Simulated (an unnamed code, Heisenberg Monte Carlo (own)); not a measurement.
**MnO (Manganosite): checking a spin model with pencil and paper**

Given the computed couplings of MnO (Manganosite), work out by hand what they imply, and check the program's own numbers.

Main program and level: unnamed code; PBEsol with U = 4 eV on Mn d; plane-wave spin-polarised DFT, collinear, default PAW files, exchange couplings from one run's states.

**Measured values to reproduce.**

“Magnetic structure determination from the magnetic pair distribution function (mPDF): ground state of MnO” (2014, arxiv:1410.6377) quotes from earlier work for MnO, rock salt (powder): ordering temperature (Neel temperature) 118 K [literature value from earlier neutron diffraction studies, not measured on this sample].

In doubt: couplings from runs with rigid moments are approximate, which bears on exchange couplings and what follows from them.

## Step 1: Starting point

It takes space group Fm-3m (No. 225, cubic). The conventional cell has a = 4.446 Å, b = 4.446 Å, c = 4.446 Å, α = 90.00°, β = 90.00°, γ = 90.00°. Mn has 6 O at 2.22 Å nearest. O has 6 Mn at 2.22 Å nearest. Farther neighbours and most contacts between anions are not listed.

Structure file:

```cif
data_structure
_symmetry_space_group_name_H-M 'P 1'
_symmetry_Int_Tables_number 1
_cell_length_a 3.1438
_cell_length_b 3.1438
_cell_length_c 6.2876
_cell_angle_alpha 60.000
_cell_angle_beta 60.000
_cell_angle_gamma 60.000
_cell_volume 43.94
loop_
_atom_site_label
_atom_site_type_symbol
_atom_site_fract_x
_atom_site_fract_y
_atom_site_fract_z
_atom_site_occupancy
Mn1 Mn 0.00000 0.00000 0.00000 1
Mn2 Mn 0.00000 0.00000 0.50000 1
O3 O 0.50000 0.50000 0.25000 1
O4 O 0.50000 0.50000 0.75000 1
```

## Step 2: The couplings

input.yaml reads:

```yaml
crystal:
  lattice:
    - [0.0, 2.223, 2.223]
    - [2.223, 0.0, 2.223]
    - [4.446, 4.446, 0.0]
  atoms:
    - { symbol: Mn, position: [0.0, 0.0, 0.0], spin: 4.2 }
    - { symbol: Mn, position: [0.0, 0.0, 0.5], spin: -4.2 }
    - { symbol: O, position: [0.5, 0.5, 0.25] }
    - { symbol: O, position: [0.5, 0.5, 0.75] }
magnetization:
  spin_polarized: true
kpoints:
  mp_grid: { grid: [10, 10, 5] }
  band_path:
    path:
      - [0.0, 0.0, 0.0]
      - [0.0, 0.0, -0.5]
      - [0.3125, 0.625, 0.125]
      - [0.3125, 0.6875, 0.5]
      - [0.5, 0.5, 0.5]
      - [0.0, 0.0, 0.0]
      - [0.34375, 0.6875, 0.6875]
    npoints: 11
hamiltonian:
  xc: pbesol
  hubbard:
    sites: [{ species: Mn, l: d, u_eff: 4.0, starting_ns: occupation_matrices }]
scf:
  occupations: { method: fermi_dirac, width: 0.05 }
  lower_state_search: "off"
output:
  write_bands: true
  eigenstates:
    nscf_kmesh: { grid: [10, 10, 5] }
    top_band: c31
    exchange_couplings: { magnetic: [{ species: Mn }] }
checkpoint:
  read: ground.run
```

Command:

```console
$ dft run input.yaml --threads 4 --pin off --max-ram 8192MiB --backend cpu --events-out ev --progress --plain --runs-dir out
```

Numbers of over 12 decimals in the logs are rounded to 6 here.

The program printed:

```text
[...]
k-point 1 ↑: bands = [... 17 lower, 9.7219, 9.7219, 11.3279, 11.3279, 14.0259, 16.1586, 16.4376, 16.4376, ... 6 higher]
  k-point 2 ↑: bands = [... 17 lower, 9.3875, 9.3875, 11.6423, 11.6423, 15.2291, 15.8809, 16.4046, 16.4046, ... 6 higher]
  k-point 57 ↓: bands = [... 17 lower, 9.4220, 9.7801, 10.8354, 11.2809, 16.4872, 16.6220, 16.8816, 17.2369, ... 6 higher]
Occupation matrices written to <dir>
[key lines of the parts left out:]
SCF converged after 12 iterations
Magnetization: -0.0000 μB (21.0000 up, 21.0000 down)
Free energy (F): -8857.408914 eV
Fermi energy:    12.550768 eV
```

The job ended after 1.8 min (4 threads of Arm Neoverse V2, shared host; peak memory 1.1 GiB; 7 min of CPU time).

This run about the antiferromagnetic state, at constrained moments, gave the couplings below. The convention is E = −Σ J_ij e_i·e_j over ordered pairs of unit vectors, so every pair counts twice and J > 0 favours parallel moments. The Mn atoms that carry the moments see the same couplings, so one of them stands for all; s is +1 for neighbours whose moment is parallel in this state and −1 for opposed ones.

```csv
distance (Å),neighbours z,s,J (meV)
3.14,6,+1,-3.05
3.14,6,-1,-3.39
4.45,6,-1,-2.25
5.45,6,+1,-0.00714
5.45,6,+1,0.00222
5.45,12,-1,-0.0103
6.29,6,+1,-0.0811
6.29,6,+1,-0.0727
7.03,12,+1,-0.0388
7.03,12,-1,-0.0454
```

Shells beyond 7.03 Å are left out: from this cut on the running sum stays, over the next shells, within 2.5 % of the sum out to 9.4 Å, so closeness to the program's value is partly built in; the exercise shows the formula.

## Step 3: Mean-field temperature

Replace the neighbours of one spin by their thermal mean, ⟨e_j⟩ = s_j m ẑ. Since each pair enters the energy twice, the spin feels E = −h e_z with h = 2 J₀ m and J₀ = Σ z s J. A classical unit vector in this field has m = L(h/k_BT), and the Langevin function starts as L(x) ≈ x/3. A solution with m ≠ 0 first appears where 2 J₀/(3 k_BT) = 1.

| distance (Å) | z × s × J | term (meV) | running J₀ (meV) | 2 J₀/3k_B (K) |
| --- | --- | --- | --- | --- |
| 3.14 | 6 × (+1) × (-3.05) | -18.3 | -18.3 | -142 |
| 3.14 | 6 × (-1) × (-3.39) | 20.3 | 2.04 | 15.8 |
| 4.45 | 6 × (-1) × (-2.25) | 13.5 | 15.5 | 120 |
| 5.45 | 6 × (+1) × (-0.00714) | -0.0428 | 15.5 | 120 |
| 5.45 | 6 × (+1) × (0.00222) | 0.0133 | 15.5 | 120 |
| 5.45 | 12 × (-1) × (-0.0103) | 0.124 | 15.6 | 121 |
| 6.29 | 6 × (+1) × (-0.0811) | -0.487 | 15.1 | 117 |
| 6.29 | 6 × (+1) × (-0.0727) | -0.436 | 14.7 | 114 |
| 7.03 | 12 × (+1) × (-0.0388) | -0.466 | 14.2 | 110 |
| 7.03 | 12 × (-1) × (-0.0454) | 0.545 | 14.8 | 114 |

With k_B = 0.08617 meV/K: T = 2 × 14.79 / (3 × 0.08617) = 114 K. The program, summing all shells, gives 115 K.

## Step 4: A check against total energies

The energy of a collinear order is −Σ z s J a spin, with the signs s of that order. Summed by program over every pair out to 9.4 Å, against the free energies of self-consistent runs at a smearing of 0.05 eV (meV a magnetic atom, above «antiferro q=(0,0,1/2) +−»; q in fractions of the reciprocal vectors of the smallest cell):

| typed order | from the couplings | self-consistent | largest moment (μB) |
| --- | --- | --- | --- |
| antiferro q=(0,1/2,1/2) +− | 16.1 | 20.8 | 4.26 |
| ferro + | 69.3 | 70.1 | 4.27 |

## Step 5: Outcome

```yaml
j0_from_the_table: 14.8 meV
mean_field_temperature_by_hand: 114 K
mean_field_temperature_of_the_program: 115 K
```

What this shows: The table gives J₀ = 14.8 meV and a mean-field temperature of 114 K, 0.89 % from the program's value. Summed by distance, the neighbours at 4.45 Å support the order most, with 13.5 meV. The negative terms, 5 of 10, work against the order and lower J₀ by 19.7 meV together. The couplings miss the energies of the other orders by up to 23 %; leaving out the last 1 Å of pairs moves the sums by up to 0.0899 meV. Fluctuations lower the estimate: 63.5 K by Tyablikov, 63.1 K by Monte Carlo (own code), smoothed heat-capacity peak and 69.9 K by its susceptibility peak, against 115 K in mean field. Possible causes of the miss against experiment: the U used is a customary value (see the range over U); the sums over empty bands are not converged; classical spins order lower than quantum ones.

**Limits.** The temperatures are classical; the common factor (S+1)/S = 1.4 would raise each of them, so which level comes nearest to experiment can rest on a cancellation. On simple test lattices, Monte Carlo cells of this size put the heat-capacity peak about 5 % under the transition. In sibling runs with other settings (the Hubbard U, the kind of rotation, the functional and Hund's J; 1 of 7 at rigid moments) the mean-field temperature, where this order stays the lowest by its couplings, runs from 74.2 to 170 K; it is not, or not firmly, in 2 (U = 0 and LDA with U = 4 eV on Mn d). This exercise is set only for crystals whose listed pairs give the program's mean-field value within 4 %, so that agreement is no test of the method. Temperatures are for classical spins of fixed length. The cell is a database entry; whether it is the phase that this substance takes at low temperature was not checked, so the results belong to this structure alone. The program's own search for lower states was off in the run that this rests on.

Calculation against experiment:

| quantity | measured | mean field, by hand | Tyablikov | Monte Carlo (own code), smoothed heat-capacity peak | its susceptibility peak |
| --- | --- | --- | --- | --- | --- |
| ordering temperature (K) | 118 | 114 (-3.0 %) | 64 (-46.2 %) | 63 (-46.6 %) | 70 (-40.8 %) |

Measured values from arxiv:1410.6377 (2014).

Verdict: For the ordering temperature, of the levels listed nearest comes mean field, by hand (-3.0 %) and farthest Monte Carlo (own code), smoothed heat-capacity peak (-46.6 %). No cell relaxation is part of this session. Limits of convergence are named above.

[Logs and program files are shortened in this print: banners, set-up blocks, solver, clock and traceback lines can be left out without a mark of their own.]

[Logs are printed without paths, hosts, clocks, repeated set-up lines and the standing remarks that a program may print on its own settings, such as how far it seeks lower states.]

[Hosts, paths, dates, database ids (printed as entryN), source tags and the programs' standing remarks are cut or masked in the printed files.]

[Where a cell is said to come from a database of computed structures, the database is the Materials Project.]
